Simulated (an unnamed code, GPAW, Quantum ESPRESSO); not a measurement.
# Angle-resolved view of the (100) face of bcc K (4-atom slab), part 2 of 7

Aim: the bands that angle-resolved photoemission would see on the (100) face of bcc K (4-atom slab), and the vacuum level.

unnamed code, Quantum ESPRESSO 7.5 and GPAW 26.7.0; DFT, LDA, plane-wave PAW, default files, scalar-relativistic (the session's first sound run).

So far, work function, upper face (eV): step 3 (relaxing the atoms) 2.42.

### Step 4. Bands by layer (continued)

A(k,E), total over k along the path and E. Zero: Fermi level.

Values in eV⁻¹, 12 rows by 16 columns, each cell a mean:
```
5.13 4.56 4.10 5.05 5.05 4.17 3.56 3.96 4.67 4.75 5.02 5.43 5.05 3.92 4.26 5.15
3.62 4.51 4.81 4.01 3.48 3.28 3.19 3.20 3.09 2.99 2.90 2.76 3.27 4.58 4.74 3.65
5.63 4.55 3.81 2.99 2.21 1.84 1.69 1.81 2.31 2.52 2.29 2.23 2.26 2.51 3.95 5.49
1.79 1.90 1.35 1.19 1.15 1.09 1.04 1.07 1.16 1.66 2.34 2.29 2.45 2.96 2.48 1.88
0.20 0.52 1.20 1.33 1.07 0.90 0.82 0.85 1.02 1.22 1.61 1.85 1.63 0.84 0.30 0.19
0.08 0.10 0.17 0.68 1.06 1.30 1.42 1.37 1.15 0.89 0.30 0.16 0.14 0.11 0.09 0.08
0.05 0.05 0.06 0.08 0.12 0.22 0.30 0.26 0.15 0.09 0.07 0.06 0.06 0.05 0.05 0.05
0.03 0.03 0.03 0.04 0.04 0.05 0.06 0.05 0.05 0.04 0.04 0.04 0.04 0.03 0.03 0.03
0.02 0.02 0.02 0.03 0.03 0.03 0.03 0.03 0.03 0.03 0.03 0.02 0.02 0.02 0.02 0.02
0.02 0.02 0.02 0.02 0.02 0.02 0.02 0.02 0.02 0.02 0.02 0.02 0.02 0.02 0.02 0.02
0.01 0.01 0.01 0.01 0.01 0.01 0.01 0.01 0.01 0.01 0.01 0.01 0.01 0.01 0.01 0.01
0.01 0.01 0.01 0.01 0.01 0.01 0.01 0.01 0.01 0.01 0.01 0.01 0.01 0.01 0.01 0.01
```
Columns: k along the path (Å⁻¹) from 0 to 2.05; rows upwards: E (eV) from -7.7 to 3.28.

A(k,E), top over k along the path and E. Zero: Fermi level.

Values in eV⁻¹, 12 rows by 16 columns, each cell a mean:
```
1.88 1.64 1.33 1.42 1.33 0.94 0.73 0.84 1.06 1.08 1.17 1.34 1.39 1.25 1.51 1.89
1.22 1.44 1.44 1.17 0.94 0.87 0.84 0.85 0.88 0.90 0.89 0.84 0.92 1.23 1.51 1.23
1.44 1.14 0.93 0.69 0.53 0.48 0.46 0.47 0.57 0.71 0.76 0.76 0.76 0.80 1.05 1.42
0.31 0.44 0.41 0.38 0.38 0.35 0.33 0.34 0.37 0.46 0.65 0.71 0.73 0.76 0.50 0.32
0.05 0.10 0.25 0.38 0.36 0.30 0.27 0.28 0.34 0.38 0.36 0.33 0.29 0.15 0.06 0.05
0.02 0.02 0.04 0.12 0.21 0.30 0.36 0.33 0.24 0.16 0.06 0.04 0.03 0.03 0.02 0.02
0.01 0.01 0.02 0.02 0.03 0.04 0.06 0.05 0.03 0.02 0.02 0.02 0.02 0.01 0.01 0.01
0.01 0.01 0.01 0.01 0.01 0.01 0.01 0.01 0.01 0.01 0.01 0.01 0.01 0.01 0.01 0.01
0.01 0.01 0.01 0.01 0.01 0.01 0.01 0.01 0.01 0.01 0.01 0.01 0.01 0.01 0.01 0.01
0.00 0.00 0.00 0.00 0.00 0.00 0.00 0.01 0.01 0.00 0.00 0.00 0.00 0.00 0.00 0.00
0.00 0.00 0.00 0.00 0.00 0.00 0.00 0.00 0.00 0.00 0.00 0.00 0.00 0.00 0.00 0.00
0.00 0.00 0.00 0.00 0.00 0.00 0.00 0.00 0.00 0.00 0.00 0.00 0.00 0.00 0.00 0.00
```
Columns: k along the path (Å⁻¹) from 0 to 2.05; rows upwards: E (eV) from -7.7 to 3.28.

A(k,E), middle over k along the path and E. Zero: Fermi level.

Ten even steps from '_' (0.00 eV⁻¹) to '@' (1.67 eV⁻¹), each cell a mean:
```
------::::::--====++##################%%@@@@**--::..::------
----------++++++++==::......::----::--------++##++==--------
==--==++**==--::::::::::::::::::----::::::..::--++++--::--==
--==++==------======------------....::::::....::::++%%##==--
++**++******++==::....______..::--::....--------------++##++
@@##++==----::..____..............----::..............::++@@
..--::..____..::::....______....::::----........::--++++--..
____..::..________..............______..==++++++++==::______
________::::..______________________..::::::....____________
__________..::::..______________..::::..____________________
________________::::::::::::::::::__________________________
____________________________________________________________
____________________________________________________________
____________________________________________________________
____________________________________________________________
____________________________________________________________
____________________________________________________________
____________________________________________________________
____________________________________________________________
____________________________________________________________
____________________________________________________________
____________________________________________________________
```
Columns: k along the path (Å⁻¹) from 0 to 2.05; rows upwards: E (eV) from -7.7 to 3.28.

Peaks of A(k,E) at the labelled points: for each region the eleven nearest the zero at most, each over 6 % of that point's highest, and the highest may be left out; weight and spread sum the levels within three half widths or 0.3 eV, so near peaks share levels. Peaks of the spectral function, the first 40 of 58 rows:

| point | weight on | E (eV) | A (1/eV) | weight near the peak | rms spread of levels (eV) |
| --- | --- | --- | --- | --- | --- |
| M | total | 0.58 | 6.21 | 4 | 0.111 |
| M | total | 0.74 | 6.523 | 4 | 0.111 |
| M | total | 1.24 | 9.046 | 4 | 0.031 |
| M | total | 1.94 | 5.258 | 2 | 0 |
| M | total | 2.6 | 9.361 | 6 | 0.198 |
| M | total | 3 | 5.568 | 6 | 0.198 |
| M | top | 0.76 | 1.069 | 0.545 | 0.111 |
| M | top | 1.24 | 2.989 | 1.376 | 0.031 |
| M | top | 1.94 | 1.694 | 0.634 | 0 |
| M | top | 2.6 | 3.712 | 2.257 | 0.188 |
| M | top | 3 | 1.843 | 2.257 | 0.188 |
| M | middle | 0.58 | 2.155 | 1.496 | 0.111 |
| M | middle | 0.74 | 2.205 | 1.496 | 0.111 |
| M | middle | 1.22 | 0.741 | 0.22 | 0.03 |
| M | middle | 1.94 | 1.313 | 0.564 | 0 |
| M | middle | 2.6 | 0.901 | 0.713 | 0.212 |
| M | middle | 3 | 0.928 | 0.713 | 0.212 |
| Γ | total | -2.08 | 2.256 | 1 | 0 |
| Γ | total | -1.36 | 2.3 | 1 | 0 |
| Γ | total | -0.3 | 2.3 | 1 | 0 |
| Γ | total | 0.68 | 2.411 | 1 | 0 |
| Γ | total | 1.48 | 3.278 | 3 | 0.197 |
| Γ | total | 1.68 | 3.68 | 3 | 0.197 |
| Γ | total | 1.92 | 3.585 | 3 | 0.225 |
| Γ | total | 2.22 | 3.234 | 2 | 0.153 |
| Γ | total | 2.7 | 3.116 | 1 | 0 |
| Γ | top | -2.08 | 0.385 | 0.161 | 0 |
| Γ | top | -1.36 | 0.798 | 0.357 | 0 |
| Γ | top | -0.3 | 0.785 | 0.347 | 0 |
| Γ | top | 0.68 | 0.68 | 0.285 | 0 |
| Γ | top | 1.46 | 0.85 | 0.454 | 0.115 |
| Γ | top | 1.68 | 0.796 | 0.74 | 0.212 |
| Γ | top | 1.92 | 0.958 | 0.801 | 0.216 |
| Γ | top | 2.22 | 0.999 | 0.634 | 0.152 |
| Γ | top | 2.7 | 0.611 | 0.175 | 0 |
| Γ | middle | -2.08 | 0.759 | 0.352 | 0 |
| Γ | middle | -0.3 | 0.536 | 0.241 | 0 |
| Γ | middle | 0.68 | 0.301 | 0.117 | 0 |
| Γ | middle | 1.68 | 0.853 | 0.542 | 0.151 |
| Γ | middle | 3.34 | 2.945 | 1.482 | 0.079 |

The DOS has structure finer than the step of the table below, so its rows give means over 1 eV, whole bins alone (the curve runs from -17.9 to 3.62 eV). Peaks (eV: height): total -15.9: 44.3, -15.6: 44.0, 3.1: 13.1; K 4s -1.2: 2.37, -0.5: 3.02, 0.1: 4.19; K 4p* 1.9: 8.95, 3.1: 13.0; K 3p -15.9: 44.3, -15.6: 43.9.

* holds the states left over by the projection beside any projected weight of its own. The DOS by E, zero at the Fermi level; means over each step; values in states/eV/cell:

| E (eV) | total | K 4s | K 4p* | K 3p |
| --- | --- | --- | --- | --- |
| -17 | 0 | 0 | 0 | 0 |
| -16 | 20.5 | 0.0364 | 0 | 20.5 |
| -15 | 3.49 | 0.00641 | 0 | 3.49 |
| -14 | 0 | 0 | 0 | 0 |
| -13 | 0 | 0 | 0 | 0 |
| -12 | 0 | 0 | 0 | 0 |
| -11 | 0 | 0 | 0 | 0 |
| -10 | 0 | 0 | 0 | 0 |
| -9 | 0 | 0 | 0 | 0 |
| -8 | 0 | 0 | 0 | 0 |
| -7 | 0 | 0 | 0 | 0 |
| -6 | 0 | 0 | 0 | 0 |
| -5 | 0 | 0 | 0 | 0 |
| -4 | 0 | 0 | 0 | 0 |
| -3 | 0 | 9.2e-6 | 0 | 0 |
| -2 | 0.614 | 0.606 | 0.00756 | 0 |
| -1 | 2.02 | 1.96 | 0.0587 | 0 |
| 0 | 3.48 | 3.01 | 0.476 | 0 |
| 1 | 5.52 | 1.43 | 4.09 | 0 |
| 2 | 7.88 | 0.390 | 7.49 | 0 |
| 3 | 10.7 | 0.190 | 10.5 | 0 |

Sums over each group's atoms; a table of it gives point samples, which can step over narrow peaks. The DOS of the group by E, zero at the Fermi level; 7 of 8 lines; values in states/eV:

| E (eV) | layer 1: K 4s | other layers: K 4s | layer 2: K 4s | layer 3: K 4s | layer 1: K 3p | layer 2: K 3p | layer 3: K 3p |
| --- | --- | --- | --- | --- | --- | --- | --- |
| -17 | 0 | 0 | 0 | 0 | 0 | 0 | 0 |
| -16 | 0.00471 | 0.00471 | 0.0128 | 0.0128 | 9.63 | 0.0560 | 0.0560 |
| -15 | 0 | 0 | 0 | 0 | 0 | 5.0e-4 | 5.0e-4 |
| -14 | 0 | 0 | 0 | 0 | 0 | 0 | 0 |
| -13 | 0 | 0 | 0 | 0 | 0 | 0 | 0 |
| -12 | 0 | 0 | 0 | 0 | 0 | 0 | 0 |
| -11 | 0 | 0 | 0 | 0 | 0 | 0 | 0 |
| -10 | 0 | 0 | 0 | 0 | 0 | 0 | 0 |
| -9 | 0 | 0 | 0 | 0 | 0 | 0 | 0 |
| -8 | 0 | 0 | 0 | 0 | 0 | 0 | 0 |
| -7 | 0 | 0 | 0 | 0 | 0 | 0 | 0 |
| -6 | 0 | 0 | 0 | 0 | 0 | 0 | 0 |
| -5 | 0 | 0 | 0 | 0 | 0 | 0 | 0 |
| -4 | 0 | 0 | 0 | 0 | 0 | 0 | 0 |
| -3 | 0 | 0 | 0 | 0 | 0 | 0 | 0 |
| -2 | 0.109 | 0.109 | 0.256 | 0.256 | 0 | 0 | 0 |
| -1 | 0.545 | 0.545 | 0.494 | 0.494 | 0 | 0 | 0 |
| 0 | 0.862 | 0.862 | 0.603 | 0.603 | 0 | 0 | 0 |
| 1 | 0.307 | 0.307 | 0.409 | 0.409 | 0 | 0 | 0 |
| 2 | 0.136 | 0.136 | 0.109 | 0.109 | 0 | 0 | 0 |
| 3 | 0.0450 | 0.0450 | 0.0382 | 0.0382 | 0 | 0 | 0 |

Simulated valence spectra by photon energy, shown to 13 eV, since a deeper line would dwarf them at some energies; the 100 % can be that line's tail at the edge; this run's widths, added to any smearing of the DOS itself: Gaussian 0.15 eV, Lorentzian 0.1 eV plus 0.05 an eV of depth. Intensity against binding energy, zero at the Fermi level; values in % of the maximum within 13 eV:

| binding energy (eV) | 21.2 eV | 60 eV | 1486.7 eV | 9251.7 eV |
| --- | --- | --- | --- | --- |
| -1.0 | 1.21 | 3.80 | 3.60 | 2.07 |
| -0.5 | 3.06 | 5.25 | 4.97 | 3.90 |
| 0.0 | 53.8 | 41.4 | 37.2 | 51.2 |
| 0.5 | 97.3 | 68.3 | 67.5 | 97.6 |
| 1.0 | 75.9 | 53.8 | 54.0 | 77.4 |
| 1.5 | 40.6 | 27.8 | 32.5 | 45.4 |
| 2.0 | 21.7 | 16.0 | 20.0 | 26.1 |
| 2.5 | 2.81 | 6.36 | 6.48 | 4.49 |
| 3.0 | 1.06 | 5.77 | 5.58 | 2.64 |
| 3.5 | 0.603 | 5.93 | 5.66 | 2.27 |
| 4.0 | 0.398 | 6.29 | 5.98 | 2.19 |
| 4.5 | 0.285 | 6.76 | 6.42 | 2.23 |
| 5.0 | 0.215 | 7.34 | 6.96 | 2.34 |
| 5.5 | 0.168 | 8.03 | 7.61 | 2.50 |
| 6.0 | 0.135 | 8.83 | 8.38 | 2.71 |
| 6.5 | 0.111 | 9.78 | 9.28 | 2.97 |
| 7.0 | 0.0932 | 10.9 | 10.4 | 3.29 |
| 7.5 | 0.0792 | 12.2 | 11.6 | 3.67 |
| 8.0 | 0.0682 | 13.8 | 13.2 | 4.14 |
| 8.5 | 0.0593 | 15.7 | 15.0 | 4.71 |
| 9.0 | 0.0521 | 18.1 | 17.3 | 5.42 |
| 9.5 | 0.0461 | 21.1 | 20.2 | 6.31 |
| 10.0 | 0.0411 | 24.8 | 23.8 | 7.44 |
| 10.5 | 0.0369 | 29.6 | 28.6 | 8.92 |
| 11.0 | 0.0333 | 36.0 | 34.9 | 10.9 |
| 11.5 | - | 44.7 | 43.6 | 13.6 |
| 12.0 | - | 57.0 | 56.0 | 17.4 |
| 12.5 | - | 75.2 | 74.4 | 23.2 |

Maxima picked by a test of local sharpness, so broad peaks and shoulders can be missing; peaks within 0.45 eV of a curve's cut are left out. Valence peaks, by row:

| photon energy (eV) | binding energy (eV) | height (% of the maximum within 13 eV) | main shell | its share (%) |
| --- | --- | --- | --- | --- |
| 21.2 | 0.95 | 76.15 | K 4s | 99.05 |
| 21.2 | 0.45 | 100 | K 4s | 98.06 |
| 60 | 15.85 | 3857 | K 3p | 99.99 |
| 60 | 0.95 | 54.32 | K 4s | 92 |
| 60 | 0.45 | 70.17 | K 4s | 92.91 |
| 60 | 0.25 | 70.34 | K 4s | 92.69 |
| 1487 | 15.75 | 3425 | K 3p | 99.98 |
| 1487 | 1 | 54.09 | K 4s | 92.8 |
| 1487 | 0.45 | 69.15 | K 4s | 94.01 |
| 9252 | 15.7 | 1059 | K 3p | 99.9 |
| 9252 | 1.05 | 77.57 | K 4s | 98.44 |
| 9252 | 0.45 | 100 | K 4s | 98.71 |

From the Fermi level. The planar mean, electrostatic potential by z:

z (Å), planar mean, electrostatic potential (eV) and a bar from the least value:
```
      0.0       2.39 ##############################
      0.5       2.39 ##############################
      1.0       2.39 ##############################
      1.5       2.39 ##############################
      2.0       2.39 ##############################
      2.5       2.38 ##############################
      3.0       2.37 ##############################
      3.5       2.33 ##############################
      4.0       2.27 #############################
      4.5       2.13 ############################
      5.0       1.87 ###########################
      5.5       1.35 ########################
      6.0      -0.14 ###############
      6.5      -2.47 #
      7.0      -2.26 ##
      7.5      -0.01 ################
      8.0       0.70 ####################
      8.5      -0.67 ############
      9.0      -2.50 #
      9.5      -1.66 ######
     10.0       0.57 ###################
     10.5       1.04 ######################
     11.0      -0.02 ################
     11.5      -2.24 ###
     12.0      -2.14 ###
     12.5       0.03 ################
     13.0       0.69 ####################
     13.5      -0.74 ###########
     14.0      -2.67 
     14.5      -1.87 #####
     15.0       0.55 ###################
     15.5       1.56 #########################
     16.0       1.98 ############################
     16.5       2.19 #############################
     17.0       2.30 #############################
     17.5       2.35 ##############################
     18.0       2.37 ##############################
     18.5       2.38 ##############################
     19.0       2.39 ##############################
     19.5       2.39 ##############################
     20.0       2.39 ##############################
     20.5       2.39 ##############################
```

Window up to 3.6 eV. Shell moments, by row:

| element | shell | occupied states an atom | centre of occupied part (eV) | rms width of occupied part (eV) | centre up to the window's top (eV) | rms width up to the window's top (eV) |
| --- | --- | --- | --- | --- | --- | --- |
| K | 4s | 0.9821 | -1.009 | 1.643 | -0.1229 | 1.584 |
| K | 3p | 5.989 | -15.72 | 0.1886 | -15.72 | 0.1886 |
| K | 4p* | 0.04321 | -0.4895 | 0.4547 | 2.398 | 0.9033 |

Broadened DOS, unweighted empty DOS against E, zero at the Fermi level; read off at these points:

E (eV), broadened DOS, unweighted empty DOS (states/eV/cell) and a bar:
```
    -0.93        0.0 
    -0.82        0.0 
    -0.72        0.0 
    -0.62        0.0 
    -0.53        0.0 
    -0.42        0.1 
    -0.33        0.3 #
    -0.12        1.2 ###
    -0.03        1.9 #####
     0.07        2.7 #######
     0.17        3.3 #########
     0.28        3.6 ##########
     0.38        3.8 ##########
     0.47        3.9 ##########
     0.57        4.1 ###########
     0.68        4.5 ############
     0.78        5.0 #############
     0.88        5.4 ##############
     0.97        5.8 ###############
     1.18        6.1 ################
     1.27        6.3 #################
     1.38        6.5 #################
     1.48        6.9 ##################
     1.57        7.2 ###################
     1.68        7.6 ####################
     1.77        8.0 #####################
     1.88        8.2 ######################
     1.98        8.2 ######################
     2.08        8.1 #####################
     2.17        7.9 #####################
     2.27        7.9 #####################
     2.48        8.3 ######################
     2.58        8.7 #######################
     2.67        9.2 ########################
     2.77        9.8 ##########################
     2.88       10.4 ###########################
     2.98       11.0 #############################
     3.08       11.4 ##############################
```

Recipe: projected DOS times atomic cross section and asymmetry factor (unpolarised light, 54.7° from the beam), occupied states only, Fermi edge at 300 K, a Lorentzian width of 0.1 eV growing by 0.05 eV per eV of binding energy, and a resolution of 0.15 eV. Each atom is damped by exp[−depth/(λ cos θ)], θ = 75° from the normal, λ from the universal curve. Curves are cut 10 eV under the photon energy, above any shell that the free atom's threshold puts out of reach, or at the lower edge of the window: 11.2 eV at 21.2 eV, 17.9 eV at 60 eV, 17.9 eV at 1486.7 eV and 17.9 eV at 9251.7 eV. A star in tables and legends marks shells that hold the states left over by the projection (0.5 % of the filled ones), a stand-in for orbitals that the files don't project on. Matrix elements of the solid and inelastic losses aren't modelled, nor non-dipole terms, which matter above 3 keV.

How the area divides among the shells (%):

| shell | 21.2 eV | 60 eV | 1486.7 eV | 9251.7 eV |
| --- | --- | --- | --- | --- |
| K 4s | 98.4 | 1.6 | 1.8 | 8.2 |
| K 3p | 0.0 | 98.4 | 98.2 | 91.7 |
| K 4p* | 1.6 | 0.0 | 0.0 | 0.0 |

Regions along c: top from 12.9 to 18.1 Å, middle from 9.2 to 11.6 Å. The middle region lies between layers and holds no atom.

States with weight above 0.08 nearest the zero at M of the zone, within the window kept, -2.1 to 3.4 eV (levels that the program groups as degenerate share a row):

| E (eV) | weight, total | weight, top | weight, middle |
| --- | --- | --- | --- |
| 0.54 | 2.00 | 0.27 | 0.74 |
| 0.76 | 2.00 | 0.27 | 0.76 |
| 1.21 | 2.00 | 0.62 | 0.13 |
| 1.28 | 2.00 | 0.76 | 0.09 |
| 1.93 | 2.00 | 0.63 | 0.56 |
| 2.58 | 2.00 | 0.80 | 0.28 |
| 2.60 | 2.00 | 0.82 | 0.07 |
| 3.01 | 2.00 | 0.63 | 0.37 |

States with weight above 0.08 nearest the zero at Γ of the zone, within the window kept, -2.1 to 3.4 eV (levels that the program groups as degenerate share a row):

| E (eV) | weight, total | weight, top | weight, middle |
| --- | --- | --- | --- |
| -2.09 | 1.00 | 0.16 | 0.35 |
| -1.36 | 1.00 | 0.36 | 0.04 |
| -0.31 | 1.00 | 0.35 | 0.24 |
| 0.67 | 1.00 | 0.28 | 0.12 |
| 1.44 | 1.00 | 0.29 | 0.07 |
| 1.68 | 1.00 | 0.17 | 0.32 |
| 1.93 | 1.00 | 0.28 | 0.16 |
| 2.23 | 1.00 | 0.35 | 0.06 |
| 2.70 | 1.00 | 0.17 | 0.04 |
| 3.33 | 2.00 | 0.23 | 0.89 |

States with weight above 0.08 nearest the zero at X of the zone, within the window kept, -2.1 to 3.4 eV (levels that the program groups as degenerate share a row):

| E (eV) | weight, total | weight, top | weight, middle |
| --- | --- | --- | --- |
| -0.60 | 2.00 | 0.31 | 0.72 |
| 0.03 | 2.00 | 0.68 | 0.12 |
| 0.99 | 2.00 | 0.71 | 0.45 |
| 1.81 | 2.00 | 0.61 | 0.22 |
| 2.50 | 2.00 | 0.66 | 0.21 |
| 3.06 | 2.00 | 0.23 | 0.74 |
| 3.16 | 2.00 | 0.51 | 0.37 |

The largest force component on a free atom is 0.005 eV/Å, so the atoms are at rest for these settings too. At the Fermi level the DOS is 3.40 states/eV a cell.

Measured cost: 13 s on 4 threads of Intel Xeon Platinum 8488C (Sapphire Rapids), shared host (unnamed code, SCF, states at listed k-points, fields at the nuclei and DOS, LDA, K, 4 atoms, k-mesh 8×8×1, cutoff 420 eV).

(Continued in part 3 of 7.)

[Logs are printed without paths, hosts, clocks, repeated set-up lines and the standing remarks that a program may print on its own settings, such as how far it seeks lower states.]

[Hosts, paths, dates, database ids (printed as entryN), source tags and the programs' standing remarks are cut or masked in the printed files.]

[Maps of the electrostatic potential energy from the unnamed code leave out the sawtooth potential of an applied field or a dipole correction, so their vacuum need not be flat; work functions include it.]
